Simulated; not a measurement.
**Levels of theory for the phonons of LuP (Fm-3m)**

Aim: how much do the phonons of LuP (Fm-3m) hang on the functional and the potentials, and what does each cost?

Method: DFT PBEsol, scalar-relativistic, plane waves, PAW, in the first sound run; inputs show where later runs differ.

Most raw output is cut from this account.

### 1. The starting structure

Symmetry: Fm-3m, No. 225, cubic system. The conventional cell has a = 5.524 Å, b = 5.524 Å, c = 5.524 Å, α = 90.00°, β = 90.00°, γ = 90.00°. Nearest to Lu lie 6 P at 2.76 Å. Nearest to P lie 6 Lu at 2.76 Å. Farther neighbours are not listed.

### 2. Bringing the structure to rest

Harmonic phonons are second derivatives at a point where the forces vanish, and they are wanted at zero stress, so atoms and cell are relaxed first.

Contents of input.yaml:

```yaml
crystal:
  lattice:
    - [0.0, 2.7618574834, 2.7618574834]
    - [2.7618574834, 0.0, 2.7618574834]
    - [2.7618574834, 2.7618574834, 0.0]
  atoms:
    - { symbol: Lu, position: [0.0, 0.0, 0.0] }
    - { symbol: P, position: [0.5, 0.5, 0.5] }
kpoints:
  mp_grid: { grid: [12, 12, 12] }
hamiltonian:
  xc: pbesol
scf:
  occupations: { method: gaussian, width: 0.1 }
output:
  forces: true
  stress: true
  eigenvalues: true
relax:
  adjacent_minimum: "off"
  f_tol: 0.005
  max_steps: 80
  cell: { stress_tol: 0.05 }
```

On the command line:

```console
$ dft run input.yaml --threads 4 --pin off --max-ram 7168MiB --backend cpu --events-out ev --progress --plain --runs-dir out
```

The job ended after 5.1 s (4 threads of Arm Neoverse V2, shared host; peak memory 0.39 GiB; 18 s of CPU time).

Relaxation path:

| step | energy less that of the first step (eV) | largest force component (eV/Å) | pressure (GPa) | volume (Å³) |
| --- | --- | --- | --- | --- |
| 1 | 0.0000 | 0.0000 | -3.68 | 42.13 |
| 2 | -0.0018 | 0.0000 | 4.09 | 38.83 |
| 3 | -0.0209 | 0.0000 | -0.21 | 40.50 |
| 4 | -0.0210 | 0.0000 | -0.01 | 40.41 |
| 5* | -0.0205 | 0.0000 | -0.02 | 40.41 |

Relaxation steps marked * repeat the geometry before them on a plane-wave basis chosen anew for their cell, so energy and pressure can jump there.

The run keeps the 48 symmetry operations that it works with, so distortions that break them were not tested.

| conventional cell, symmetrised | before | after | change |
| --- | --- | --- | --- |
| a (Å) | 5.524 | 5.448 | -1.4 % |
| b (Å) | 5.524 | 5.448 | -1.4 % |
| c (Å) | 5.524 | 5.448 | -1.4 % |
| volume (Å³/atom) | 21.07 | 20.21 | -4.1 % |

The relaxed structure:

```cif
data_structure
_symmetry_space_group_name_H-M 'P 1'
_symmetry_Int_Tables_number 1
_cell_length_a 3.8520
_cell_length_b 3.8520
_cell_length_c 3.8520
_cell_angle_alpha 60.000
_cell_angle_beta 60.000
_cell_angle_gamma 60.000
_cell_volume 40.41
loop_
_atom_site_label
_atom_site_type_symbol
_atom_site_fract_x
_atom_site_fract_y
_atom_site_fract_z
_atom_site_occupancy
Lu1 Lu 0.00000 0.00000 0.00000 1
P2 P 0.50000 0.50000 0.50000 1
```

Numbers from this step:

| Item | Value |
| --- | --- |
| pressure | -0.02020 GPa |
| volume per atom | 20.21 Å³ |
| gap on the k-mesh | 0 eV |

In this step the volume went from 21.07 to 20.21 Å³/atom.

### 3. Tight relaxation

Phonons need a cell at rest on their own settings, so the relaxation is repeated with tight tolerances on forces and stress on the k mesh and occupations of the first response run.

input.yaml, the sections that differ from step 2:

```yaml
crystal:
  lattice:
    - [0.0, 2.7237523309, 2.7237523309]
    - [2.7237523309, 0.0, 2.7237523309]
    - [2.7237523309, 2.7237523309, 0.0]
  atoms:
    - { symbol: Lu, position: [0.0, 0.0, 0.0] }
    - { symbol: P, position: [0.5, 0.5, 0.5] }
scf:
  occupations: { method: methfessel_paxton, width: 0.15 }
relax:
  adjacent_minimum: "off"
  f_tol: 0.001
  max_steps: 60
  cell: { stress_tol: 0.01 }
# kpoints, hamiltonian, output: as in step 2
```

Run time: 3.8 s. Hardware: 4 threads; peak memory 0.38 GiB.

Little changed from the start: no atom moved by 0.005 Å and no cell edge by 0.1 %.

Numbers from this step:

* pressure: -3.65e-5 GPa
* volume per atom: 20.20 Å³

The forces vanish by symmetry and the pressure is 0.000 GPa, within the tolerances set. The cell now holds 20.20 Å³/atom.

### 4. Phonons at this level, level PBEsol, PAW

Phonons at the base level, against which the other rungs are read.

Contents of input.yaml:

```yaml
crystal:
  lattice:
    - [0.0, 2.7235720322, 2.7235720322]
    - [2.7235720322, 0.0, 2.7235720322]
    - [2.7235720322, 2.7235720322, 0.0]
  atoms:
    - { symbol: Lu, position: [0.0, 0.0, 0.0] }
    - { symbol: P, position: [0.5, 0.5, 0.5] }
kpoints:
  mp_grid: { grid: [12, 12, 12] }
hamiltonian:
  xc: pbesol
scf:
  occupations: { method: methfessel_paxton, width: 0.15 }
output:
  eigenvalues: true
phonons:
  method: dfpt
  qmesh: [2, 2, 2]
  temperatures: { t_max: 1000, t_step: 50 }
  qpath:
    path:
      - [[0.0, 0.0, 0.0], [0.5, 0.0, 0.5], [0.625, 0.25, 0.625]]
      - [[0.375, 0.375, 0.75], [0.0, 0.0, 0.0], [0.5, 0.5, 0.5], [0.5, 0.25, 0.75], [0.5, 0.0, 0.5]]
    npoints: 10
```

Elapsed: 45 s, on 4 threads; peak memory 1.2 GiB; 2.9 min of CPU time.

This step gave:

- sum-rule residual before enforcement: 5.71e-5 eV/Å²
- lowest frequency on the path: 0 cm⁻¹
- point group: m-3m
- highest frequency on the path or at a solved wavevector: 324.7 cm⁻¹
- mean frequency: 193 cm⁻¹
- Debye temperature (second moment): 396 K
- logarithmic mean frequency: 169.5 cm⁻¹
- highest optical mode at the zone centre (no LO-TO term): 257.5 cm⁻¹
- lowest optical zone-centre mode: 257.5 cm⁻¹
- lowest mode on the q mesh (acoustic modes at Γ apart): 86.43 cm⁻¹
- zero-point energy per atom: 35.89 meV
- heat capacity at 300 K: 22.94 J/(mol atoms K)
- vibrational entropy at 300 K: 31.16 J/(mol atoms K)
- edges of the widest gap between branches, on path and mesh: 159, 257.5 cm⁻¹

Patterns of degenerate modes are one choice out of their space. The modes at Γ (shares of kinetic energy by element, %):

| mode | frequency (cm⁻¹) | symmetry | Lu % | P % |
| --- | --- | --- | --- | --- |
| 1 | 0.0 | acoustic | 85 | 15 |
| 2 | 0.0 | acoustic | 85 | 15 |
| 3 | 0.0 | acoustic | 85 | 15 |
| 4 | 257.5 | T1u | 15 | 85 |
| 5 | 257.5 | T1u | 15 | 85 |
| 6 | 257.5 | T1u | 15 | 85 |

Displacements in mode 4 (257.5 cm⁻¹), the largest set to 1:
```
Lu1  0.00  0.00 -0.18
P2   0.00 -0.01  1.00
```

Interpolated from a 2×2×2 q mesh, rough between the solved points. Phonon branches along the path, in cm⁻¹:

| point | branch 1 | branch 2 | branch 3 | branch 4 | branch 5 | branch 6 |
| --- | --- | --- | --- | --- | --- | --- |
| Γ | 0 | 0 | 0 | 258 | 258 | 258 |
| halfway | 75 | 75 | 117 | 269 | 269 | 280 |
| X | 86 | 86 | 107 | 262 | 262 | 305 |
| halfway | 89 | 97 | 107 | 263 | 268 | 304 |
| U | 94 | 108 | 118 | 264 | 283 | 302 |
| jump to K | 94 | 108 | 118 | 264 | 283 | 302 |
| halfway | 86 | 90 | 128 | 261 | 280 | 292 |
| Γ | 0 | 0 | 0 | 258 | 258 | 258 |
| halfway | 79 | 79 | 118 | 264 | 264 | 291 |
| L | 105 | 105 | 159 | 274 | 274 | 325 |
| halfway | 101 | 105 | 140 | 269 | 284 | 310 |
| W | 104 | 104 | 114 | 265 | 293 | 293 |
| halfway | 94 | 101 | 107 | 263 | 274 | 303 |
| X | 86 | 86 | 107 | 262 | 262 | 305 |

Acoustic zeros apart, the lowest mode solved is real, 86.4 cm⁻¹.

### 5. Relaxation at the next level

LDA is the simplest rung. It overbinds, so a smaller cell is to be expected. The cell is relaxed at this level first, starting from the base cell; the level goes from PBEsol, PAW to LDA, PAW.

This step: DFT LDA, scalar-relativistic, plane waves, PAW.

input.yaml, the sections that differ from step 4:

```yaml
hamiltonian:
  xc: lda
output:
  forces: true
  stress: true
  eigenvalues: true
  write_density: true
  write_potential: true
  elf: true
  volumetric_format: npy
relax:
  adjacent_minimum: "off"
  f_tol: 0.001
  max_steps: 60
  cell: { stress_tol: 0.01 }
# crystal, kpoints, scf: as in step 4
# phonons: removed
```

Run time: 7.3 s. Hardware: 4 threads; peak memory 0.38 GiB; 26 s of CPU time.

The steps of the relaxation:

| step | energy less that of the first step (eV) | largest force component (eV/Å) | pressure (GPa) | volume (Å³) |
| --- | --- | --- | --- | --- |
| 1 | 0.0000 | 0.0000 | -2.97 | 40.41 |
| 2 | -0.0045 | 0.0000 | 2.65 | 38.20 |
| 3 | -0.0121 | 0.0000 | -0.10 | 39.21 |
| 4 | -0.0121 | 0.0000 | 0.00 | 39.17 |
| 5* | -0.0117 | 0.0000 | -0.01 | 39.17 |
| 6 | -0.0117 | 0.0000 | 0.00 | 39.17 |
| 7* | -0.0117 | 0.0000 | 0.00 | 39.17 |

Relaxation steps marked * repeat the geometry before them on a plane-wave basis chosen anew for their cell, so energy and pressure can jump there.

The run keeps the 48 symmetry operations that it works with, so distortions that break them were not tested.

| conventional cell, symmetrised | before | after | change |
| --- | --- | --- | --- |
| a (Å) | 5.447 | 5.391 | -1.0 % |
| b (Å) | 5.447 | 5.391 | -1.0 % |
| c (Å) | 5.447 | 5.391 | -1.0 % |
| volume (Å³/atom) | 20.20 | 19.58 | -3.1 % |

Final coordinates:

```xyz
2
Lattice="0.0000 2.6955 2.6955 2.6955 0.0000 2.6955 2.6955 2.6955 0.0000" Properties=species:S:1:pos:R:3 pbc="T T T"
Lu    0.0000    0.0000    0.0000
P     2.6955    2.6955    2.6955
```

Numbers from this step:

```yaml
pressure: 3.25e-5 GPa
volume_per_atom: 19.58 Å³
```

Valence density in the ac plane of the conventional cell at fractional y = 0.000, with atoms of Lu and P within 0.2 Å of it. It is the smooth field of the valence electrons, not physical close to the nuclei.

Ten steps, logarithmic in the rise over the least value, from '_' (0 e/Å³) to '@' (39 e/Å³), each cell a mean:
```
@@##--........__......__..++%%
**==..____............____--++
::..________........________..
______________________________
....________..::..________....
......____..==**++--____......
__........--##@@%%++..__......
__........==##@@@@**::__....__
......____::**####==..__......
......____..::==--..______....
..____________....__________..
..____________....__________..
--::______..........______..--
##++::____............__..==##
@@##--........____....__::**@@
```
Columns run along a (5.4 Å), rows up along c (5.4 Å), edges of the conventional cell, whose origin can differ from the input's. Atoms in or near the plane, at fractional coordinates: Lu at (0.00, 0.00), Lu at (0.50, 0.50), P at (0.50, 0.00), P at (0.00, 0.50).

ELF in the ac plane of the conventional cell at fractional y = 0.000, with atoms of Lu and P within 0.2 Å of it. It is the smooth field of the valence electrons, not physical close to the nuclei.

Values, 15 rows by 15 columns, each cell a mean:
```
0.85 0.83 0.52 0.23 0.60 0.79 0.44 0.10 0.21 0.71 0.75 0.36 0.32 0.73 0.85
0.78 0.63 0.27 0.18 0.55 0.79 0.76 0.63 0.71 0.81 0.71 0.32 0.17 0.48 0.73
0.36 0.23 0.11 0.16 0.43 0.66 0.75 0.76 0.76 0.72 0.56 0.25 0.11 0.17 0.32
0.36 0.34 0.29 0.24 0.24 0.31 0.35 0.37 0.37 0.33 0.26 0.21 0.25 0.32 0.36
0.76 0.74 0.65 0.41 0.16 0.11 0.23 0.35 0.31 0.17 0.11 0.26 0.56 0.71 0.75
0.64 0.76 0.79 0.54 0.17 0.28 0.63 0.77 0.72 0.45 0.17 0.33 0.72 0.81 0.71
0.11 0.46 0.79 0.58 0.23 0.53 0.83 0.85 0.85 0.72 0.31 0.37 0.76 0.71 0.21
0.02 0.35 0.79 0.59 0.25 0.60 0.85 0.82 0.85 0.77 0.35 0.37 0.76 0.63 0.10
0.34 0.65 0.81 0.57 0.21 0.43 0.77 0.85 0.83 0.63 0.23 0.35 0.75 0.76 0.44
0.79 0.81 0.75 0.49 0.15 0.18 0.43 0.60 0.53 0.28 0.11 0.31 0.66 0.79 0.79
0.60 0.58 0.49 0.31 0.17 0.15 0.21 0.25 0.23 0.17 0.16 0.24 0.43 0.55 0.60
0.25 0.21 0.16 0.17 0.31 0.49 0.57 0.59 0.58 0.54 0.41 0.24 0.16 0.18 0.23
0.58 0.41 0.17 0.16 0.49 0.75 0.81 0.79 0.79 0.79 0.65 0.29 0.11 0.27 0.52
0.84 0.76 0.41 0.21 0.58 0.81 0.65 0.35 0.46 0.76 0.74 0.34 0.23 0.63 0.83
0.83 0.84 0.58 0.25 0.60 0.79 0.34 0.02 0.11 0.64 0.76 0.36 0.36 0.78 0.85
```
Columns run along a (5.4 Å), rows up along c (5.4 Å), edges of the conventional cell, whose origin can differ from the input's. Atoms in or near the plane, at fractional coordinates: Lu at (0.00, 0.00), Lu at (0.50, 0.50), P at (0.50, 0.00), P at (0.00, 0.50).

Electrostatic potential energy in the ac plane of the conventional cell at fractional y = 0.000, with atoms of Lu and P within 0.2 Å of it. With pseudopotentials it is smooth inside the atoms' cores, unlike the true potential.

Ten even steps from '_' (-68 eV) to '@' (15 eV), each cell a mean:
```
__::**@@@@##--..::++@@@@%%==__
--++%%@@@@@@##++++%%@@@@%%**==
##%%@@@@@@@@@@%%@@@@@@@@@@%%%%
@@@@@@@@@@@@@@@@@@@@@@@@@@@@@@
%%@@@@@@@@@@%%##%%%%@@@@@@@@@@
++##@@@@@@%%++--==**%%@@@@%%++
..--##@@@@**::____==%%@@@@++::
..::##@@%%++..____--##@@%%++..
::++%%@@@@##--..::++%%@@@@##--
##%%@@@@@@%%##++**%%@@@@@@@@##
@@@@@@@@@@@@@@%%@@@@@@@@@@@@@@
%%@@@@@@@@@@@@@@@@@@@@@@@@@@@@
++##%%@@@@@@%%####@@@@@@@@%%**
..--##@@@@%%++::--##@@@@%%++::
__..++%%@@##::....++%%@@##--__
```
Columns run along a (5.4 Å; values clipped at the 3rd and 97th percentile), rows up along c (5.4 Å), edges of the conventional cell, whose origin can differ from the input's. Atoms in or near the plane, at fractional coordinates: Lu at (0.00, 0.00), Lu at (0.50, 0.50), P at (0.50, 0.00), P at (0.00, 0.50).

The volume is 19.58 Å³/atom, -3.1 % against the base level.

### 6. Phonons at this level, level LDA, PAW

Phonons at this level's own cell.

Contents of input.yaml:

```yaml
crystal:
  lattice:
    - [0.0, 2.6954832316, 2.6954832316]
    - [2.6954832316, 0.0, 2.6954832316]
    - [2.6954832316, 2.6954832316, 0.0]
  atoms:
    - { symbol: Lu, position: [0.0, 0.0, 0.0] }
    - { symbol: P, position: [0.5, 0.5, 0.5] }
kpoints:
  mp_grid: { grid: [12, 12, 12] }
hamiltonian:
  xc: lda
scf:
  occupations: { method: methfessel_paxton, width: 0.15 }
output:
  eigenvalues: true
phonons:
  method: dfpt
  qmesh: [2, 2, 2]
  temperatures: { t_max: 1000, t_step: 50 }
  qpath:
    path:
      - [[0.0, 0.0, 0.0], [0.5, 0.0, 0.5], [0.625, 0.25, 0.625]]
      - [[0.375, 0.375, 0.75], [0.0, 0.0, 0.0], [0.5, 0.5, 0.5], [0.5, 0.25, 0.75], [0.5, 0.0, 0.5]]
    npoints: 10
```

Wall time 44 s (4 threads); peak memory 1.1 GiB; 2.8 min of CPU time.

Numbers from this step:

| Property | Result |
| --- | --- |
| sum-rule residual before enforcement | 1.03e-4 eV/Å² |
| highest frequency on the path or at a solved wavevector | 332.1 cm⁻¹ |
| mean frequency | 198.6 cm⁻¹ |
| Debye temperature (second moment) | 407 K |
| logarithmic mean frequency | 174.4 cm⁻¹ |
| highest optical mode at the zone centre (no LO-TO term) | 266.2 cm⁻¹ |
| lowest optical zone-centre mode | 266.2 cm⁻¹ |
| lowest mode on the q mesh (acoustic modes at Γ apart) | 88.89 cm⁻¹ |
| zero-point energy per atom | 36.93 meV |
| heat capacity at 300 K | 22.83 J/(mol atoms K) |
| vibrational entropy at 300 K | 30.50 J/(mol atoms K) |
| edges of the widest gap between branches, on path and mesh | 162.1, 266.2 cm⁻¹ |

Patterns of degenerate modes are one choice out of their space. The modes at Γ (shares of kinetic energy by element, %):

| mode | frequency (cm⁻¹) | symmetry | Lu % | P % |
| --- | --- | --- | --- | --- |
| 1 | 0.0 | acoustic | 85 | 15 |
| 2 | 0.0 | acoustic | 85 | 15 |
| 3 | 0.0 | acoustic | 85 | 15 |
| 4 | 266.2 | T1u | 15 | 85 |
| 5 | 266.2 | T1u | 15 | 85 |
| 6 | 266.2 | T1u | 15 | 85 |

The highest optical mode at the zone centre (no LO-TO term) is 266.2 cm⁻¹, +8.7 cm⁻¹ against the base run, at a volume -3.1 % from the base. Acoustic zeros apart, the lowest mode solved is real, 88.9 cm⁻¹.

### 7. Summary of results

* highest optical mode at the zone centre (no LO-TO term), PBEsol, PAW: 258 cm⁻¹
* highest optical mode at the zone centre (no LO-TO term), LDA, PAW: 266 cm⁻¹

Across the rungs the highest optical mode at the zone centre (no LO-TO term) spans 258 cm⁻¹ (PBEsol, PAW) to 266 cm⁻¹ (LDA, PAW), a spread of 3.4 % of the base value, while the cell spans 19.58 (LDA, PAW) to 20.20 Å³/atom (PBEsol, PAW). The phonon runs cost from 2.8 min (LDA, PAW) to 2.9 min (PBEsol, PAW) of CPU time. With no gap, or one that is small against the smearing, the frequencies hang on the k mesh and the smearing, most of all near Kohn anomalies. Spin-orbit coupling is left out, which can matter for the heavy elements here. A phonon run warned that its eigensolver left some bands unconverged in a pass. These are harmonic frequencies at zero temperature: anharmonic shifts, linewidths and thermal expansion are left out.

[Logs are printed without paths, hosts, clocks, repeated set-up lines and the standing remarks that a program may print on its own settings, such as how far it seeks lower states.]

[Hosts, paths, dates, database ids (printed as entryN), source tags and the programs' standing remarks are cut or masked in the printed files.]
